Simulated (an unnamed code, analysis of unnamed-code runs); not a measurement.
# K2PdCl4 (P4/mmm), nudged elastic band: K_i hop between interstitial places (q = +1), part 3 of 3

Aim: the barrier of one jump in K2PdCl4 (P4/mmm) at charge +1: K_i hop between interstitial places. The model is a cell of 42 host atoms with 1 K put in; K is the atom that moves.

unnamed code; plane-wave PAW DFT, PBEsol; nudged elastic band between two relaxed defect structures at fixed charge in a uniform background.

So far: Set-up; Relaxation of the start point, charge +1; Relaxation of the end point, charge +1.

## (4) Nudged elastic band, charge +1

3 movable images are laid between the ends on a pair-potential path, which keeps atoms from colliding in the first guess. Each image feels the true force across the path and a spring force along it. The highest image is set to climb to the top of the path.

This step: plane-wave PAW DFT, PBEsol; nudged elastic band between two relaxed defect structures at fixed charge in a uniform background.

Input file qp1.neb/input.yaml:

```yaml
crystal:
  lattice:
    - [6.99361511, 6.99361511, 0.0]
    - [-6.99361511, 6.99361511, 0.0]
    - [0.0, 0.0, 12.26437635]
  atoms:
    - { symbol: K, position: [0.24737543, 0.74509755, 0.16679431] }
    - { symbol: K, position: [0.74663127, 0.24587282, 0.16677433] }
    - { symbol: K, position: [0.35328632, 0.34956307, 0.16677745] }
    - { symbol: K, position: [0.74731391, 0.74587965, 0.16677083] }
    - { symbol: Pd, position: [-0.00874569, -0.0100519, -0.0201326] }
    - { symbol: Pd, position: [0.50289014, 0.50121974, -0.01837286] }
    - { symbol: Cl, position: [-0.00520621, 0.76043655, -0.00312427] }
    - { symbol: Cl, position: [0.50583484, 0.26773425, -0.02285316] }
    - { symbol: Cl, position: [0.22491806, -0.01197273, -0.02329307] }
    - { symbol: Cl, position: [0.73255639, 0.49840252, -0.00249754] }
    - { symbol: Cl, position: [0.26935859, 0.50343259, -0.0220706] }
    - { symbol: Cl, position: [0.76170286, -0.00712051, -0.00338433] }
    - { symbol: Cl, position: [-0.01148558, 0.22356637, -0.02406914] }
    - { symbol: Cl, position: [0.49953374, 0.73086714, -0.00234447] }
    - { symbol: K, position: [0.24720799, 0.74541611, 0.51086169] }
    - { symbol: K, position: [0.74682879, 0.2456023, 0.5114732] }
    - { symbol: K, position: [0.24723048, 0.24582619, 0.51030197] }
    - { symbol: K, position: [0.74697859, 0.74537899, 0.50436311] }
    - { symbol: Pd, position: [-0.00871215, -0.01001211, 0.35360254] }
    - { symbol: Pd, position: [0.50292457, 0.50127059, 0.35194765] }
    - { symbol: Cl, position: [-0.00519505, 0.76046705, 0.33666369] }
    - { symbol: Cl, position: [0.50587522, 0.26778797, 0.35644564] }
    - { symbol: Cl, position: [0.22494718, -0.01193246, 0.35674483] }
    - { symbol: Cl, position: [0.73258914, 0.49844703, 0.3360521] }
    - { symbol: Cl, position: [0.26939045, 0.50351074, 0.35564505] }
    - { symbol: Cl, position: [0.76172739, -0.00707947, 0.33690899] }
    - { symbol: Cl, position: [-0.01144352, 0.22360207, 0.35750778] }
    - { symbol: Cl, position: [0.49957999, 0.73091895, 0.33589667] }
    - { symbol: K, position: [0.24719377, 0.74535272, 0.82268192] }
    - { symbol: K, position: [0.74676471, 0.24558724, 0.82206731] }
    - { symbol: K, position: [0.24723607, 0.24582125, 0.82322854] }
    - { symbol: K, position: [0.74696142, 0.74535589, 0.82918698] }
    - { symbol: Pd, position: [-0.00339512, -0.00510419, 0.66679126] }
    - { symbol: Pd, position: [0.49746199, 0.49616402, 0.66676747] }
    - { symbol: Cl, position: [-0.00413856, 0.76334998, 0.66678671] }
    - { symbol: Cl, position: [0.49684777, 0.26442169, 0.66676036] }
    - { symbol: Cl, position: [0.2283139, -0.0045574, 0.66677554] }
    - { symbol: Cl, position: [0.72900008, 0.49691301, 0.66677355] }
    - { symbol: Cl, position: [0.26573964, 0.49570657, 0.6667628] }
    - { symbol: Cl, position: [0.76504293, -0.00598233, 0.66678013] }
    - { symbol: Cl, position: [-0.00285808, 0.22661819, 0.6667698] }
    - { symbol: Cl, position: [0.49830492, 0.72768097, 0.66677845] }
    - { symbol: K, position: [0.13658211, 0.13729875, 0.16665313] }
total_charge: 1
basis:
  ecutwfc: 420
  xc_grid: 2
hamiltonian:
  xc: pbesol
kpoints:
  mp_grid: { grid: [1, 1, 1] }
scf:
  occupations: { method: fixed }
  max_iter: 100
output:
  forces: true
neb:
  images: 3
  f_tol: 0.05
  climbing: true
  initial_path: idpp
  max_iterations: 45
  order_check: false
  final_atoms:
    - { symbol: K, position: [0.34878831, 0.6441883, 0.16682906] }
    - { symbol: K, position: [0.74766299, 0.24843381, 0.16672058] }
[... 2 atom lines left out ...]
    - { symbol: Pd, position: [-0.00792193, 0.00481809, -0.02097879] }
[... 1 atom line left out ...]
    - { symbol: Cl, position: [-0.00870077, 0.77100872, -0.02367125] }
[... 1 atom line left out ...]
    - { symbol: Cl, position: [0.22561272, 0.00829949, -0.02482809] }
[... 2 atom lines left out ...]
    - { symbol: Cl, position: [0.76255685, 0.00040442, -0.00341944] }
    - { symbol: Cl, position: [-0.00570104, 0.23432707, -0.00369432] }
[... 5 atom lines left out ...]
    - { symbol: Pd, position: [-0.00790046, 0.00467337, 0.35434952] }
[... 1 atom line left out ...]
    - { symbol: Cl, position: [-0.00885598, 0.77088135, 0.3568896] }
[... 1 atom line left out ...]
    - { symbol: Cl, position: [0.22563669, 0.00804371, 0.35826992] }
[... 2 atom lines left out ...]
    - { symbol: Cl, position: [0.7625751, 0.00042488, 0.33678376] }
    - { symbol: Cl, position: [-0.00556706, 0.23419864, 0.33720988] }
[... 15 atom lines left out ...]
    - { symbol: K, position: [0.13832201, -0.13715426, 0.16659597] }
```

On the command line:

```
$ dft run input.yaml --threads 4 --pin off --max-ram 7536MiB --backend cpu --events-out ev --progress --plain --runs-dir out
```

Numbers of over 12 decimals in the logs are rounded to 6 here.

The log of the run:

```text
[...]
Warning: neb: disabling space-group detection — the band's intermediate images generally break the endpoint symmetry, so no spatial operation reduces the k-mesh or symmetrises the density, except that a semilocal band can use its path's symmetry ahead of [...]
[...]
parallel-image band execution: 3 concurrent image workers
NEB image 0
Crystal: 43 atoms, lattice volume = 1199.717 Å³
Basis set: ecut = 420 eV, 23469 PW (Γ), exchange–correlation on 144×144×180 points (8 copies of the dense FFT grid, shifted against one another)
Bands: 239, of which v1, the nominal top of the filled ones, is band 196 counted from 1 (195 counted from 0)
Symmetry: 1 space group operations
k-points: 1
[...]
SCF iter   1: F=—  HF=-86670.298785 eV  |F-HF|=—  |Δ(HF+E_count)|=         —  Δρ=6.70e-3  dr2=1.14e0  ethr=1.77e-3  ⟨swp⟩=4.0  Hψ=725  notcnv=0  defer=37
[...]
SCF iter  10: F=-86670.080151 eV  HF=-86670.080151 eV  |F-HF|=4.58e-9  |Δ(HF+E_count)|=   2.63e-8  Δρ=1.09e-6  dr2=2.33e-8  ethr=2.55e-11  ⟨swp⟩=4.0  Hψ=723  notcnv=0
SCF 1 converged in 10 iterations: F = -86670.080151 eV  dr2 = 2.33e-8
[...]
NSCF: frozen V_eff on 1 k-points
NEB image 4
SCF iter   1: F=—  HF=-86670.298732 eV  |F-HF|=—  |Δ(HF+E_count)|=         —  Δρ=6.70e-3  dr2=1.14e0  ethr=1.77e-3  ⟨swp⟩=4.0  Hψ=726  notcnv=0  defer=37
[...]
SCF iter  10: F=-86670.079711 eV  HF=-86670.079711 eV  |F-HF|=8.11e-9  |Δ(HF+E_count)|=   2.82e-8  Δρ=1.20e-6  dr2=2.72e-8  ethr=2.55e-11  ⟨swp⟩=4.0  Hψ=725  notcnv=0
SCF 2 converged in 10 iterations: F = -86670.079711 eV  dr2 = 2.72e-8
[...]
NEB end point (image 0): max|allowed force component| = 6.843e-3 eV/Å (the criterion of neb.relax_end_points is 1.000e-2)
NEB end point (image 4): max|allowed force component| = 1.427e-2 eV/Å (the criterion of neb.relax_end_points is 1.000e-2)
NEB image 1
SCF iter   1: F=—  HF=-86670.022690 eV  |F-HF|=—  |Δ(HF+E_count)|=         —  Δρ=6.70e-3  dr2=1.16e0  ethr=1.77e-3  ⟨swp⟩=4.0  Hψ=726  notcnv=0  defer=37
[...]
SCF iter  10: F=-86669.799296 eV  HF=-86669.799296 eV  |F-HF|=2.39e-8  |Δ(HF+E_count)|=   2.74e-9  Δρ=1.53e-6  dr2=3.99e-8  ethr=2.55e-11  ⟨swp⟩=4.0  Hψ=726  notcnv=0
SCF 3 converged in 10 iterations: F = -86669.799296 eV  dr2 = 3.99e-8
NEB image 2
SCF iter   1: F=—  HF=-86669.738652 eV  |F-HF|=—  |Δ(HF+E_count)|=         —  Δρ=6.71e-3  dr2=1.17e0  ethr=1.77e-3  ⟨swp⟩=4.0  Hψ=726  notcnv=0  defer=37
[...]
SCF iter  11: F=-86669.512126 eV  HF=-86669.512126 eV  |F-HF|=5.36e-9  |Δ(HF+E_count)|=   1.73e-8  Δρ=8.41e-7  dr2=1.22e-8  ethr=2.55e-11  ⟨swp⟩=4.0  Hψ=724  notcnv=0
SCF 4 converged in 11 iterations: F = -86669.512126 eV  dr2 = 1.22e-8
NEB image 3
SCF iter   1: F=—  HF=-86670.014278 eV  |F-HF|=—  |Δ(HF+E_count)|=         —  Δρ=6.70e-3  dr2=1.16e0  ethr=1.77e-3  ⟨swp⟩=4.0  Hψ=726  notcnv=0  defer=37
[...]
SCF iter  10: F=-86669.790631 eV  HF=-86669.790631 eV  |F-HF|=3.17e-8  |Δ(HF+E_count)|=  9.31e-10  Δρ=1.72e-6  dr2=4.91e-8  ethr=2.55e-11  ⟨swp⟩=4.0  Hψ=729  notcnv=0
SCF 5 converged in 10 iterations: F = -86669.790631 eV  dr2 = 4.91e-8
NEB iter   1: max|band force component| = 1.181e0 eV/Å  barrier→ = 0.5680 eV  barrier← = 0.5676 eV  Δτ_max = 0.2000 Å  (51 SCF iters)
NEB image 1
[...]
iter 1 solved again at ethr=2.20e-4 eV; its pass at ethr=3.10e-3 eV (dr2=8.64e-1 eV) is discarded
[...]
SCF iter  10: F=-86670.020456 eV  HF=-86670.020456 eV  |F-HF|=3.73e-8  |Δ(HF+E_count)|=   1.78e-7  Δρ=9.45e-7  dr2=2.09e-8  ethr=2.55e-11  ⟨swp⟩=4.0  Hψ=646  notcnv=0
SCF 6 converged in 10 iterations: F = -86670.020456 eV  dr2 = 2.09e-8
NEB image 2
[...]
SCF iter  10: F=-86669.915109 eV  HF=-86669.915109 eV  |F-HF|=4.54e-8  |Δ(HF+E_count)|=   3.25e-7  Δρ=1.51e-6  dr2=4.45e-8  ethr=2.55e-11  ⟨swp⟩=4.0  Hψ=727  notcnv=0
SCF 7 converged in 10 iterations: F = -86669.915109 eV  dr2 = 4.45e-8
NEB image 3
[...]
SCF iter  10: F=-86670.015856 eV  HF=-86670.015856 eV  |F-HF|=3.92e-8  |Δ(HF+E_count)|=   1.84e-7  Δρ=1.03e-6  dr2=2.39e-8  ethr=2.55e-11  ⟨swp⟩=4.0  Hψ=674  notcnv=0
SCF 8 converged in 10 iterations: F = -86670.015856 eV  dr2 = 2.39e-8
NEB iter   2: max|band force component| = 2.893e-1 eV/Å  barrier→ = 0.1650 eV  barrier← = 0.1646 eV  CI = image 2  Δτ_max = 0.0769 Å  (30 SCF iters)
NEB image 1
[...]
SCF iter   9: F=-86670.036991 eV  HF=-86670.036991 eV  |F-HF|=9.17e-10  |Δ(HF+E_count)|=   2.71e-9  Δρ=7.64e-7  dr2=1.16e-8  ethr=2.55e-11  ⟨swp⟩=4.0  Hψ=724  notcnv=0
SCF 9 converged in 9 iterations: F = -86670.036991 eV  dr2 = 1.16e-8
NEB image 2
[...]
SCF iter   9: F=-86669.956215 eV  HF=-86669.956215 eV  |F-HF|=7.48e-9  |Δ(HF+E_count)|=   6.20e-9  Δρ=1.50e-6  dr2=4.88e-8  ethr=2.55e-11  ⟨swp⟩=3.0  Hψ=840  notcnv=0
SCF 10 converged in 9 iterations: F = -86669.956215 eV  dr2 = 4.88e-8
NEB image 3
[...]
SCF iter   9: F=-86670.034298 eV  HF=-86670.034298 eV  |F-HF|=2.24e-9  |Δ(HF+E_count)|=   5.54e-9  Δρ=6.10e-7  dr2=8.33e-9  ethr=2.55e-11  ⟨swp⟩=4.0  Hψ=724  notcnv=0
SCF 11 converged in 9 iterations: F = -86670.034298 eV  dr2 = 8.33e-9
NEB iter   3: max|band force component| = 1.091e-1 eV/Å  barrier→ = 0.1239 eV  barrier← = 0.1235 eV  CI = image 2  Δτ_max = 0.1194 Å  (27 SCF iters)
[... from here on, the SCF cycles and remarks between the steps are left out ...]
NEB iter   4: max|band force component| = 5.759e-2 eV/Å  barrier→ = 0.1001 eV  barrier← = 0.0997 eV  CI = image 2  Δτ_max = 0.1640 Å  (27 SCF iters)
NEB iter   5: max|band force component| = 6.922e-2 eV/Å  barrier→ = 0.0840 eV  barrier← = 0.0835 eV  CI = image 2  Δτ_max = 0.0826 Å  (27 SCF iters)
NEB iter   6: max|band force component| = 4.566e-2 eV/Å  barrier→ = 0.0738 eV  barrier← = 0.0734 eV  CI = image 2  Δτ_max = 0.0823 Å  (26 SCF iters)
NEB iter   7: max|band force component| = 9.807e-2 eV/Å  barrier→ = 0.0658 eV  barrier← = 0.0654 eV  CI = image 2  Δτ_max = 0.1629 Å  (8 SCF iters)
NEB iter   8: max|band force component| = 3.366e-2 eV/Å  barrier→ = 0.0535 eV  barrier← = 0.0531 eV  CI = image 2  Δτ_max = 0.1461 Å  (27 SCF iters)
NEB iter   9: max|band force component| = 2.502e-1 eV/Å  barrier→ = 0.0476 eV  barrier← = 0.0472 eV  CI = image 2  Δτ_max = 0.0740 Å  (9 SCF iters)
NEB iter  10: max|band force component| = 3.821e-2 eV/Å  barrier→ = 0.0443 eV  barrier← = 0.0439 eV  CI = image 2  Δτ_max = 0.0875 Å  (26 SCF iters)
NEB iter  11: max|band force component| = 2.636e-1 eV/Å  barrier→ = 0.0417 eV  barrier← = 0.0413 eV  CI = image 2  Δτ_max = 0.1425 Å  (8 SCF iters)
NEB iter  12: max|band force component| = 7.548e-2 eV/Å  barrier→ = 0.0399 eV  barrier← = 0.0395 eV  CI = image 2  Δτ_max = 0.0581 Å  (26 SCF iters)
NEB iter  13: max|band force component| = 2.382e-2 eV/Å  barrier→ = 0.0389 eV  barrier← = 0.0384 eV  CI = image 2  Δτ_max = 0.0466 Å  (24 SCF iters)
NEB iter  14: max|band force component| = 1.255e-1 eV/Å  barrier→ = 0.0382 eV  barrier← = 0.0377 eV  CI = image 2  Δτ_max = 0.0478 Å  (7 SCF iters)
NEB iter  15: max|band force component| = 3.111e-2 eV/Å  barrier→ = 0.0377 eV  barrier← = 0.0373 eV  CI = image 2  Δτ_max = 0.0290 Å  (21 SCF iters)
NEB iter  16: max|band force component| = 8.026e-2 eV/Å  barrier→ = 0.0374 eV  barrier← = 0.0370 eV  CI = image 2  Δτ_max = 0.0228 Å  (7 SCF iters)
NEB image 1
[...]
SCF iter   7: F=-86670.054593 eV  HF=-86670.054593 eV  |F-HF|=2.52e-8  |Δ(HF+E_count)|=   4.34e-8  Δρ=1.66e-6  dr2=4.40e-8  ethr=2.55e-11  ⟨swp⟩=4.0  Hψ=726  notcnv=0
SCF 41 converged in 7 iterations: F = -86670.054593 eV  dr2 = 4.40e-8
NEB image 2
[...]
SCF iter   6: F=-86670.042887 eV  HF=-86670.042887 eV  |F-HF|=1.15e-7  |Δ(HF+E_count)|=   3.84e-7  Δρ=3.27e-6  dr2=9.77e-8  ethr=2.55e-11  ⟨swp⟩=2.0  Hψ=831  notcnv=0
SCF 42 converged in 6 iterations: F = -86670.042887 eV  dr2 = 9.77e-8
NEB image 3
[...]
SCF iter   7: F=-86670.054449 eV  HF=-86670.054449 eV  |F-HF|=1.02e-8  |Δ(HF+E_count)|=   4.83e-8  Δρ=1.38e-6  dr2=3.03e-8  ethr=2.55e-11  ⟨swp⟩=4.0  Hψ=727  notcnv=0
SCF 43 converged in 7 iterations: F = -86670.054449 eV  dr2 = 3.03e-8
NEB image 1
[...]
NEB image 3
[...]
NEB image 2
[...]
the band table was solved once a step of the walk had ended and its energy, with any forces and stress, was formed, with the checks that follow a solve (1141 applications of the Hamiltonian). They found nothing against the state; [...]
NEB iter  17: max|band force component| = 1.151e-2 eV/Å  barrier→ = 0.0373 eV  barrier← = 0.0368 eV  CI = image 2  Δτ_max = 0.0000 Å  (20 SCF iters)
SCF converged after 6 iterations
Free energy (F): -86670.042887 eV
[...]
Internal energy: -86670.042887 eV  (E = F + TS)
E sigma→0 (E₀):  -86670.042887 eV
Fermi energy:    3.113719 eV
[...]
--- Forces (eV/Å), atoms counted from 1 ---
  atom   1  K     -0.00232780     0.00027618    -0.00002781
  atom   2  K     -0.00204930     0.00032387    -0.00001541
  [... 2 atoms left out ...]
  atom   5  Pd     0.00223730     0.00177129    -0.00041186
  [... 1 atom left out ...]
  atom   7  Cl     0.00139647     0.00098325     0.00004315
  [... 1 atom left out ...]
  atom   9  Cl    -0.00039167    -0.00119843     0.00069417
  [... 3 atoms left out ...]
  atom  13  Cl     0.00047336     0.00068899    -0.00022047
  [... 5 atoms left out ...]
  atom  19  Pd     0.00263100     0.00214760     0.00074289
  [... 1 atom left out ...]
  atom  21  Cl     0.00109888     0.00099720    -0.00053149
  [... 1 atom left out ...]
  atom  23  Cl    -0.00034652    -0.00145264    -0.00112864
  [... 3 atoms left out ...]
  atom  27  Cl     0.00015579     0.00011694    -0.00026676
  [... 15 atoms left out ...]
  atom  43  K     -0.00336065    -0.00255410     0.00071669
  max |Σ_I F_I| component: 8.80e-5 eV/Å
--- Band table (eV) ---
[...]
this run last wrote the band of iteration 17 to <dir>; this run last wrote the band within `neb.f_tol` of iteration 15 to <dir>
--- NEB band (5 images, 17 band iterations, 371 SCF iterations) ---
  forward barrier  = 0.037263 eV
  backward barrier = 0.036823 eV
  climbing image's point = of an order that was not read
  energies are F+E_penalty+E_count in eV, relative to image 0
  image     s (Å)  Δ vs image 0  max|band force component| (eV/Å)
      0    0.0000      0.000000                                 —
      1    1.2544      0.025557                          9.594e-3
  *   2    2.5087      0.037263                          3.655e-3
      3    3.7204      0.025701                          1.151e-2
      4    4.9323      0.000440                                 —
  climbing-image geometry (image 2):
  cell:  # Å, volume = 1199.7173 Å³
    - [6.99361511, 6.99361511, 0.0]
    - [-6.99361511, 6.99361511, 0.0]
    - [0.0, 0.0, 12.26437635]
  atoms:
    - { symbol: K, position: [0.271204, 0.728074, 0.166764] }
    - { symbol: K, position: [0.738795, 0.260770, 0.166755] }
    - { symbol: K, position: [0.270294, 0.265757, 0.166761] }
    - { symbol: K, position: [0.738049, 0.733344, 0.166750] }
    - { symbol: Pd, position: [0.001793, -0.002544, -0.053460] }
    - { symbol: Pd, position: [0.503113, 0.497225, -0.001999] }
    - { symbol: Cl, position: [0.002413, 0.766710, -0.022233] }
    - { symbol: Cl, position: [0.503172, 0.265521, -0.001806] }
    - { symbol: Cl, position: [0.233191, -0.002623, -0.023760] }
    - { symbol: Cl, position: [0.734704, 0.497234, -0.001112] }
    - { symbol: Cl, position: [0.271256, 0.497200, -0.002854] }
    - { symbol: Cl, position: [0.771800, -0.002681, -0.021008] }
    - { symbol: Cl, position: [0.002423, 0.227976, -0.021802] }
    - { symbol: Cl, position: [0.503156, 0.728973, -0.002095] }
    - { symbol: K, position: [0.256786, 0.742923, 0.507959] }
    - { symbol: K, position: [0.748225, 0.251597, 0.507420] }
    - { symbol: K, position: [0.256765, 0.251750, 0.507896] }
    - { symbol: K, position: [0.748202, 0.743045, 0.507498] }
    - { symbol: Pd, position: [0.001804, -0.002544, 0.386966] }
    - { symbol: Pd, position: [0.503123, 0.497226, 0.335511] }
    - { symbol: Cl, position: [0.002427, 0.766707, 0.355752] }
    - { symbol: Cl, position: [0.503177, 0.265521, 0.335315] }
    - { symbol: Cl, position: [0.233203, -0.002618, 0.357268] }
    - { symbol: Cl, position: [0.734714, 0.497239, 0.334610] }
    - { symbol: Cl, position: [0.271265, 0.497196, 0.336374] }
    - { symbol: Cl, position: [0.771806, -0.002685, 0.354549] }
    - { symbol: Cl, position: [0.002450, 0.227979, 0.355323] }
    - { symbol: Cl, position: [0.503171, 0.728974, 0.335603] }
    - { symbol: K, position: [0.256769, 0.742931, 0.825544] }
    - { symbol: K, position: [0.748228, 0.251581, 0.826083] }
    - { symbol: K, position: [0.256747, 0.251741, 0.825613] }
    - { symbol: K, position: [0.748206, 0.743060, 0.826008] }
    - { symbol: Pd, position: [0.002206, -0.002642, 0.666734] }
    - { symbol: Pd, position: [0.502589, 0.497319, 0.666751] }
    - { symbol: Cl, position: [0.002235, 0.765651, 0.666729] }
    - { symbol: Cl, position: [0.502602, 0.265800, 0.666753] }
    - { symbol: Cl, position: [0.233913, -0.002622, 0.666725] }
    - { symbol: Cl, position: [0.734086, 0.497308, 0.666753] }
    - { symbol: Cl, position: [0.271036, 0.497315, 0.666753] }
    - { symbol: Cl, position: [0.770511, -0.002651, 0.666736] }
    - { symbol: Cl, position: [0.002253, 0.229064, 0.666731] }
    - { symbol: Cl, position: [0.502611, 0.728846, 0.666752] }
    - { symbol: K, position: [0.015579, -0.004825, 0.166748] }
```

Run time: 4.7 min. Hardware: 4 threads of Arm Neoverse V2, shared host; peak memory 3.1 GiB.

The path, image by image:

```
image  path (Å)  energy (eV)      K43: x, y, z (Å)
    0     0.000       0.0000  -0.005, 1.915, 2.044
    1     1.254       0.0256   0.055, 1.102, 2.046
    2     2.509       0.0373   0.143, 0.075, 2.045
    3     3.720       0.0257  1.136, -0.013, 2.046
    4     4.932       0.0004   1.927, 0.008, 2.043
```

Read from the output:

```yaml
free_energy: -86670.0429 eV
barrier_forward: 0.03726 eV
barrier_backward: 0.03682 eV
end_less_start: 4.40e-4 eV
hop_length: 2.715 Å
```

Track of the atom that was set to move:

```csv
image,x (Å),y (Å),z (Å),nearest neighbour,distance (Å)
0,-0.005,1.915,2.044,Cl,2.889
1,0.055,1.102,2.046,Pd,2.808
2,0.143,0.075,2.045,Pd,2.704
3,1.136,-0.013,2.046,Pd,2.807
4,1.927,0.008,2.043,Cl,2.886
```

The band met its tolerance of 0.05 eV/Å after 17 iterations, with image 2 on top (the start counts as 0). K43, which moves farthest between the ends, has 4 Cl at 2.89 Å, 1 K at 3.00 Å and 2 Pd at 3.07 Å nearest at the start and 2 Pd at 2.70 Å at the top.

## (5) Outcome

```yaml
barrier_forward: 0.04 eV
barrier_backward: 0.04 eV
end_less_start: 0.00 eV
hop_length: 2.71 Å
band_iterations_as_the_log_counts_them: 17
```

**Reading.** The top of the band lies 0.04 eV above the start and 0.04 eV above the end, which are alike in energy and neighbours. The order of the top as a saddle was not checked for all atoms, so a bent path could be lower. No image-charge correction is applied; it largely cancels along a path if the charge stays localised alike. Limits: sampling at the zone centre alone can move energies of charged and open-shell states by tenths of an eV or more in cells of this size; spin–orbit coupling, which can matter with heavy atoms, is left out.

[Logs are printed without paths, hosts, clocks, repeated set-up lines and the standing remarks that a program may print on its own settings, such as how far it seeks lower states.]

[Hosts, paths, dates, database ids (printed as entryN), source tags and the programs' standing remarks are cut or masked in the printed files.]
